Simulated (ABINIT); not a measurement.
Related calculations, starting from TiO2 (Rutile).

```xyz
6
Lattice="4.5922 0.0000 0.0000 0.0000 4.5922 0.0000 0.0000 0.0000 2.9574" Properties=species:S:1:pos:R:3 pbc="T T T"
Ti    0.0000    0.0000    0.0000
Ti    2.2961    2.2961    1.4787
O     1.4004    1.4004    0.0000
O     0.8957    3.6965    1.4787
O     3.1918    3.1918    0.0000
O     3.6965    0.8957    1.4787
```

The cell and positions come from the Crystallography Open Database and are kept as given unless a step says otherwise.

G0W0 on PBE (2×2×4 mesh, Godby-Needs plasmon pole), bands and screening cutoff raised together. Program: ABINIT 10.8.3.

```csv
run,1000 / bands,G0W0 gap (eV)
"486 bands, screening to 274.8 eV",2.058,3.185
"342 bands, screening to 214.4 eV",2.924,3.202
"163 bands, screening to 123.5 eV",6.135,3.211
"115 bands, screening to 93.3 eV",8.696,3.242
"81 bands, screening to 68.6 eV",12.35,3.401
```

Question: Fit the values against 1000 / bands by a straight line and predict the withheld run, 238 bands, screening to 164.9 eV (1000 / bands = 4.202). How good is the prediction?

Least squares: the means are x = 6.432 and y = 3.248 eV; Σ(x − x̄)(y − ȳ) = 1.339 and Σ(x − x̄)² = 71.63, so the slope is 0.0187.

G0W0: 3.128 +0.01870 x eV, with an r.m.s. residual of 0.034 eV. It predicts 3.207 eV; the run gave 3.212 eV, a miss of +0.005 eV, 2 % of the range of the series. The miss is well under the scatter of the fit, which is partly luck.

With all rows in place the slope between neighbours lies between -0.0005173 and +0.04356, so the series is no line and its intercept is not to be trusted.

Limits: not at the basis limit; coarse k mesh.

Wall times in the study that this comes from, which may hold more runs than are used here (ABINIT, PBE, TiO2, 6 atoms, cutoff 38 Ha), all on 8 MPI ranks of Arm Neoverse V2, shared host:

| run | k-mesh | bands | screening cutoff | frequencies | wall time |
| --- | --- | --- | --- | --- | --- |
| SCF | 4×4×8 | – | – | – | 33 s |
| states at fixed density | 2×2×4 | 494 | – | – | 2.4 min |
| screening | 2×2×4 | 81 | 2.5 Ha | plasmon pole | 12 s |
| G0W0 self-energy | 2×2×4 | 81 | 2.5 Ha | plasmon pole | 3.8 s |
| screening | 2×2×4 | 115 | 3.4 Ha | plasmon pole | 23 s |
| G0W0 self-energy | 2×2×4 | 115 | 3.4 Ha | plasmon pole | 6.7 s |
| screening | 2×2×4 | 163 | 4.5 Ha | plasmon pole | 36 s |
| G0W0 self-energy | 2×2×4 | 163 | 4.5 Ha | plasmon pole | 12 s |
| screening | 2×2×4 | 238 | 6.1 Ha | plasmon pole | 63 s |
| G0W0 self-energy | 2×2×4 | 238 | 6.1 Ha | plasmon pole | 32 s |
| screening | 2×2×4 | 342 | 7.9 Ha | plasmon pole | 2 min |
| G0W0 self-energy | 2×2×4 | 342 | 7.9 Ha | plasmon pole | 94 s |
| screening | 2×2×4 | 486 | 10.1 Ha | plasmon pole | 4 min |
| G0W0 self-energy | 2×2×4 | 486 | 10.1 Ha | plasmon pole | 4 min |

Each time is that of one step. Some steps read the files of earlier runs, which need not all be listed here.

[Paths, hosts, dates, memory and timing lines, banners, echoed tables and standing remarks are left out of the program output.]

[Logs are printed without paths, hosts, clocks, repeated set-up lines and the standing remarks that a program may print on its own settings, such as how far it seeks lower states.]

[Runs of the session that timed out or met a known fault of the program may be left out.]

[Hosts, paths, dates, database ids (printed as entryN), source tags and the programs' standing remarks are cut or masked in the printed files.]

[G0W0 gaps are taken among the corrected bands and points alone; a level outside them can change the order at an edge.]

[Where the unnamed code stands beside ABINIT at settings called matched, ABINIT's density can come from a denser mesh and the files from another edition; pairs whose starting gaps differed by over 0.03 eV were left out, so agreement reads better than it is.]
